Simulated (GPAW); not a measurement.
## CaGaSiH (P3m1): changed settings of a GW run in GPAW

Aim: change inputs of a GW run on CaGaSiH (P3m1) and see what moves.

Program: GPAW 26.7.0. Level of theory: LDA and many-body steps on it, plane waves. Results are calculated unless marked as measured.

**1. Starting point**

It takes space group P3m1 (No. 156, trigonal). The conventional cell has a = 4.091 Å, b = 4.091 Å, c = 4.763 Å, α = 90.00°, β = 90.00°, γ = 120.00°. Ca has 3 H at 2.39 Å and 3 Si at 3.14 Å and 3 Ga at 3.17 Å nearest. Nearest to Ga lie 1 H at 1.75 Å and 3 Si at 2.43 Å. Si has 3 Ga at 2.43 Å and 3 Ca at 3.14 Å nearest. Nearest to H lie 1 Ga at 1.75 Å and 3 Ca at 2.39 Å. Farther neighbours are not listed.

As a file:

```
Ca Ga Si H
1.0
     4.09110    0.00000    0.00000
    -2.04555    3.54300    0.00000
     0.00000    0.00000    4.76280
Ca Ga Si H
1 1 1 1
Cartesian
  0.0000 2.3620 0.0000
  0.0000 0.0000 2.6519
  2.0455 1.1810 2.0656
  0.0000 0.0000 4.4056
```

The cell and positions come from the Crystallography Open Database and are kept as given unless a step says otherwise.

**2. Base**

This step: GPAW 26.7.0; G0W0 on LDA, plane waves, PAW.

Now the one-shot GW correction: screening in the RPA, then the self-energy of the levels asked for.

run.py

```python
import json
import numpy as np
from gpaw.mpi import world
from gpaw.response.g0w0 import G0W0

gw = G0W0('full.gpw',
    filename='gw',
    kpts=[0, 1, 4],
    bands=(7, 11),
    ecut=39,
    nbands=38,
    integrate_gamma='WS',
    ppa=True)
gw.calculate()
res = {mode: {k: v for k, v in r.items() if k != 'sigma_eskwn'}
       for mode, r in gw.all_results.items()}

if world.rank == 0:
    with open('result.json', 'w') as f:
        json.dump(res, f, default=lambda x: x.tolist())
```

Command:

```sh
$ mpirun -n 4 gpaw python run.py
```

Numbers of over 12 decimals in the logs are rounded to 6 here.

What it wrote:

```text
Using integrator: PointIntegrator
FrequencyGridDescriptor(from 0.000+0.000j to 0.000+27.211j eV, 2 points)
Nonperiodic BCs:  [False False False]
Using integrator: PointIntegrator
FrequencyGridDescriptor(from 0.000+0.000j to 0.000+27.211j eV, 2 points)
Nonperiodic BCs:  [False False False]
  ___  _ _ _
 |   || | | |
 | | || | | |
 |__ ||_____|
 |___|

BZ k-points: Symmetries present (total): 6

  [... matrices ...]
18 k-points: 3 x 3 x 2 Monkhorst-Pack grid + [0.000000,0.000000,1/4]
6 k-points in the irreducible part of the Brillouin zone
       k-points in crystal coordinates                weights
   0:     0.00000000    0.00000000    0.00000000          1/18
   1:     0.00000000    0.00000000    0.50000000          1/18
   2:     0.33333333    0.00000000    0.00000000          6/18
   3:     0.33333333    0.00000000    0.50000000          6/18
   4:     0.33333333    0.33333333    0.00000000          2/18
   5:     0.33333333    0.33333333    0.50000000          2/18

Distributing spins, k-points and bands (1 x 3 x 4) over 4 processes
Number of blocks: 1

Quasi particle states:
k-points (IBZ indices): [0, 1, 4]
Band range: (7, 11)
  [... matrices ...]
Computational parameters:
Plane wave cut-off: 39 eV
Number of bands: 38
Coulomb cutoff: None
Broadening: 0.1 eV

fxc modes: GW
Kernel: RPA
Using Godby-Needs plasmon-pole approximation:
  Fitting energy: i*E0, E0 = 1.000 Hartree
Summing all q:

Calculating screened Coulomb potential
No Coulomb truncation
FrequencyGridDescriptor(from 0.000+0.000j to 0.000+27.211j eV, 2 points)
Removing empty qpoint cache files...

Calculating chi0 body with:
    Ground state adapter containing:
    Number of spins: 1
    Number of kpoints: 18
    Number of irreducible kpoints: 6
    Number of completely occupied states: 9
    Number of partially occupied states: 9
    Occupied states memory: 2.1357421875 M / cpu

    Linear response parametrization:
    q_c: [0.0, 0.0, 0.0]
    Number of frequency points: 2
    Planewave cutoff: 39.0
    Number of bands: 38
    Number of planewaves: 41
    Broadening (eta): 1e-06
    comm.size: 4
    kncomm.size: 4
    blockcomm.size: 1

    Memory estimate of potentially large arrays:
        chi0_wGG: 0.051300 M / cpu
Integrating chi0 body.

Symmetries of q_c:
    Direct symmetries (Uq -> q): 6
    Indirect symmetries (TUq -> q): 6
In total 12 allowed symmetries.

  [... matrices ...]
6 groups of equivalent kpoints. 66.666667% reduction.

Integral kind: response function
Integrating chi0 head and wings.

Symmetries of q_c:
    Direct symmetries (Uq -> q): 6
    Indirect symmetries (TUq -> q): 6
In total 12 allowed symmetries.

  [... matrices ...]
6 groups of equivalent kpoints. 66.666667% reduction.

Integral kind: response function wings

Calculating chi0 body with:
    Ground state adapter containing:
    Number of spins: 1
    Number of kpoints: 18
    Number of irreducible kpoints: 6
    Number of completely occupied states: 9
    Number of partially occupied states: 9
    Occupied states memory: 2.1357421875 M / cpu

[... the further q-points ...]

Results:
f:      Occupation numbers
eps:     KS-eigenvalues [eV]
vxc:     KS vxc [eV]
exx:     Exact exchange [eV]
sigma:   Self-energies [eV]
dsigma:  Self-energy derivatives
Z:       Renormalization factors
qp:      QP-energies [eV]

k-point 0 (0): (0.000, 0.000, 0.000)                GW
band       f     eps     vxc     exx   sigma  dsigma       Z      qp
                                                                   GW
   7   1.000   4.714 -12.885 -13.902   1.654  -0.279   0.782   5.212
   8   1.000   4.714 -12.885 -13.902   1.654  -0.279   0.782   5.212
   9   0.000   6.558 -12.732  -8.047  -3.361  -0.275   0.785   7.597
  10   0.000   8.407 -12.412  -7.269  -3.791  -0.282   0.780   9.462

k-point 1 (1): (0.000, 0.000, 0.500)                GW
band       f     eps     vxc     exx   sigma  dsigma       Z      qp
                                                                   GW
   7   1.000   5.273 -13.305 -14.490   1.754  -0.275   0.784   5.719
   8   1.000   5.611 -12.085 -12.887   1.262  -0.279   0.782   5.971
[...]
k-point 2 (4): (0.333, 0.333, 0.000)                GW
band       f     eps     vxc     exx   sigma  dsigma       Z      qp
                                                                   GW
[...]
8   1.000   4.600 -11.932 -12.610   1.279  -0.291   0.774   5.065
   9   0.000   5.942 -11.917  -7.551  -3.121  -0.266   0.790   6.925
  10   0.000   7.628 -11.968  -6.389  -4.079  -0.275   0.785   8.805
```

It took 8 s on 4 MPI ranks of Arm Neoverse V1, shared host; peak memory 1.1 GiB.

This step gave:

```yaml
g0w0_gap_on_the_points_computed: 0.9543 eV
least_direct_g0w0_gap_on_the_computed_points: 1.860 eV
z_at_the_valence_top: 0.7817
z_at_the_conduction_bottom: 0.7898
starting_gap_on_the_mesh: 0.3314 eV
k_of_the_valence_top: 0, 0, 0.5
k_of_the_conduction_bottom: 0.3333, 0.3333, 0
```

The gap on the mesh goes from 0.33 eV to 0.95 eV, a correction of +0.62 eV.

**3. Treatment of q = 0**

run.py: that of step 2 with these lines changed.

```diff
@@ -9,5 +9,5 @@
     bands=(7, 11),
-    ecut=39,
-    nbands=38,
-    integrate_gamma='WS',
+    ecut=52,
+    nbands=58,
+    integrate_gamma='1BZ',
     ppa=True)
```

Command:

```sh
$ mpirun -n 4 gpaw python run.py
```

What it wrote:

```text
Using integrator: PointIntegrator
FrequencyGridDescriptor(from 0.000+0.000j to 0.000+27.211j eV, 2 points)
Nonperiodic BCs:  [False False False]
Using integrator: PointIntegrator
FrequencyGridDescriptor(from 0.000+0.000j to 0.000+27.211j eV, 2 points)
Nonperiodic BCs:  [False False False]
  ___  _ _ _
 |   || | | |
 | | || | | |
 |__ ||_____|
 |___|

BZ k-points: Symmetries present (total): 6

  [... matrices ...]
18 k-points: 3 x 3 x 2 Monkhorst-Pack grid + [0.000000,0.000000,1/4]
6 k-points in the irreducible part of the Brillouin zone
       k-points in crystal coordinates                weights
   0:     0.00000000    0.00000000    0.00000000          1/18
   1:     0.00000000    0.00000000    0.50000000          1/18
   2:     0.33333333    0.00000000    0.00000000          6/18
   3:     0.33333333    0.00000000    0.50000000          6/18
   4:     0.33333333    0.33333333    0.00000000          2/18
   5:     0.33333333    0.33333333    0.50000000          2/18

Distributing spins, k-points and bands (1 x 3 x 4) over 4 processes
Number of blocks: 1

Quasi particle states:
k-points (IBZ indices): [0, 1, 4]
Band range: (7, 11)
  [... matrices ...]
Computational parameters:
Plane wave cut-off: 52 eV
Number of bands: 58
Coulomb cutoff: None
Broadening: 0.1 eV

fxc modes: GW
Kernel: RPA
Using Godby-Needs plasmon-pole approximation:
  Fitting energy: i*E0, E0 = 1.000 Hartree
Summing all q:

Calculating screened Coulomb potential
No Coulomb truncation
FrequencyGridDescriptor(from 0.000+0.000j to 0.000+27.211j eV, 2 points)
Removing empty qpoint cache files...

Calculating chi0 body with:
    Ground state adapter containing:
    Number of spins: 1
    Number of kpoints: 18
    Number of irreducible kpoints: 6
    Number of completely occupied states: 9
[...]
Memory estimate of potentially large arrays:
        chi0_wGG: 0.106232 M / cpu
Integrating chi0 body.

Symmetries of q_c:
    Direct symmetries (Uq -> q): 6
    Indirect symmetries (TUq -> q): 6
In total 12 allowed symmetries.

  [... matrices ...]
6 groups of equivalent kpoints. 66.666667% reduction.

Integral kind: response function
Integrating chi0 head and wings.

Symmetries of q_c:
    Direct symmetries (Uq -> q): 6
    Indirect symmetries (TUq -> q): 6
In total 12 allowed symmetries.

  [... matrices ...]
6 groups of equivalent kpoints. 66.666667% reduction.

Integral kind: response function wings

Calculating chi0 body with:
    Ground state adapter containing:
    Number of spins: 1
    Number of kpoints: 18
    Number of irreducible kpoints: 6
    Number of completely occupied states: 9
    Number of partially occupied states: 9
    Occupied states memory: 2.1357421875 M / cpu

[... the further q-points ...]

Results:
f:      Occupation numbers
eps:     KS-eigenvalues [eV]
vxc:     KS vxc [eV]
exx:     Exact exchange [eV]
sigma:   Self-energies [eV]
dsigma:  Self-energy derivatives
Z:       Renormalization factors
qp:      QP-energies [eV]

k-point 0 (0): (0.000, 0.000, 0.000)                GW
band       f     eps     vxc     exx   sigma  dsigma       Z      qp
                                                                   GW
   7   1.000   4.714 -12.885 -13.902   1.298  -0.289   0.776   4.932
   8   1.000   4.714 -12.885 -13.902   1.307  -0.289   0.776   4.939
   9   0.000   6.558 -12.732  -8.047  -3.687  -0.284   0.779   7.336
[...]
k-point 1 (1): (0.000, 0.000, 0.500)                GW
band       f     eps     vxc     exx   sigma  dsigma       Z      qp
                                                                   GW
[...]
k-point 2 (4): (0.333, 0.333, 0.000)                GW
band       f     eps     vxc     exx   sigma  dsigma       Z      qp
                                                                   GW
[...]
9   0.000   5.942 -11.917  -7.551  -3.413  -0.273   0.785   6.690
  10   0.000   7.628 -11.968  -6.389  -4.363  -0.281   0.781   8.578
```

It took 2.4 min on 4 MPI ranks; peak memory 1.3 GiB; 9.5 min of CPU time.

This step gave:

```
G0W0 gap on the points computed              : 0.9545 eV
least direct G0W0 gap on the computed points : 1.851 eV
Z at the valence top                         : 0.7750
Z at the conduction bottom                   : 0.7853
starting gap on the mesh                     : 0.3314 eV
k of the valence top                         : 0, 0, 0.5
k of the conduction bottom                   : 0.3333, 0.3333, 0
```

Against G0W0 in GPAW (3×3×2 mesh, 38 bands, screening to 39 eV, Godby-Needs plasmon pole), the gap moves by +0.0002 eV.

**4. Unknown kernel**

This step: G0W0 with a vertex from the B3LYP kernel on LDA, plane waves, PAW.

run.py: that of step 3 with these lines changed.

```diff
@@ -11,4 +11,5 @@
     nbands=58,
-    integrate_gamma='1BZ',
-    ppa=True)
+    integrate_gamma='WS',
+    ppa=True,
+    xc='B3LYP')
 gw.calculate()
```

Command:

```sh
$ mpirun -n 4 gpaw python run.py
```

What it wrote:

```text
Using integrator: PointIntegrator
FrequencyGridDescriptor(from 0.000+0.000j to 0.000+27.211j eV, 2 points)
Nonperiodic BCs:  [False False False]
Using integrator: PointIntegrator
FrequencyGridDescriptor(from 0.000+0.000j to 0.000+27.211j eV, 2 points)
Nonperiodic BCs:  [False False False]

--- the script ended with ---
AttributeError: 'XCFlags' object has no attribute 'xc'
```

Run time: 12 s. Hardware: 4 MPI ranks; peak memory 0.56 GiB.

The run stopped with an error after 12 s.

The program's words: AttributeError: 'XCFlags' object has no attribute 'xc'

The fault put into this input: unknown kernel.

**5. Side by side**

Times are wall times on 4 MPI ranks of Arm Neoverse V1, shared host, good to a factor of about two.

```csv
run,mesh,bands,screening cutoff (eV),DFT gap (eV),gap on the mesh (eV),direct (eV),time
base,3×3×2,38,39,0.331,0.954,1.860,8 s
treatment of q = 0,3×3×2,58,52,0.331,0.954,1.851,2.4 min
```

**6. Outcome**

```json
{
 "base": "0.954 eV",
 "treatment of q = 0": "0.954 eV",
 "known limits": "not at the basis limit; no spin-orbit coupling; coarse k mesh"
}
```

Treatment of q = 0: no change against base (keys changed: ecut_chi, nbands and integrate_gamma; the shift is their joint effect). Bands and cutoff are finite, so the gap is not at the basis limit. The miss can reach some tenths of an eV and take either sign; the mesh is an error of its own. These stock PAW sets were not made for GW; the filled d or f shell of Ga lies in the frozen core, which bears on start and correction. In the G0W0 runs levels were corrected at 3 k points alone, so a gap called «on the mesh» is the least over those, and an edge elsewhere would be missed. A denser mesh or path gives a starting gap of 0.13 eV: the GW mesh misses a band edge, so its gaps are not the fundamental one. The 3×3×2 mesh is coarse for this cell, which bears on the long-range parts of exchange and screening. The many-body steps are scalar-relativistic: spin-orbit coupling is not in them.

[Paths, hosts, dates, memory and timing lines, banners, echoed tables and standing remarks are left out of the program output.]

[Logs are printed without paths, hosts, clocks, repeated set-up lines and the standing remarks that a program may print on its own settings, such as how far it seeks lower states.]

[Runs of the session that timed out or met a known fault of the program may be left out.]

[Hosts, paths, dates, database ids (printed as entryN), source tags and the programs' standing remarks are cut or masked in the printed files.]
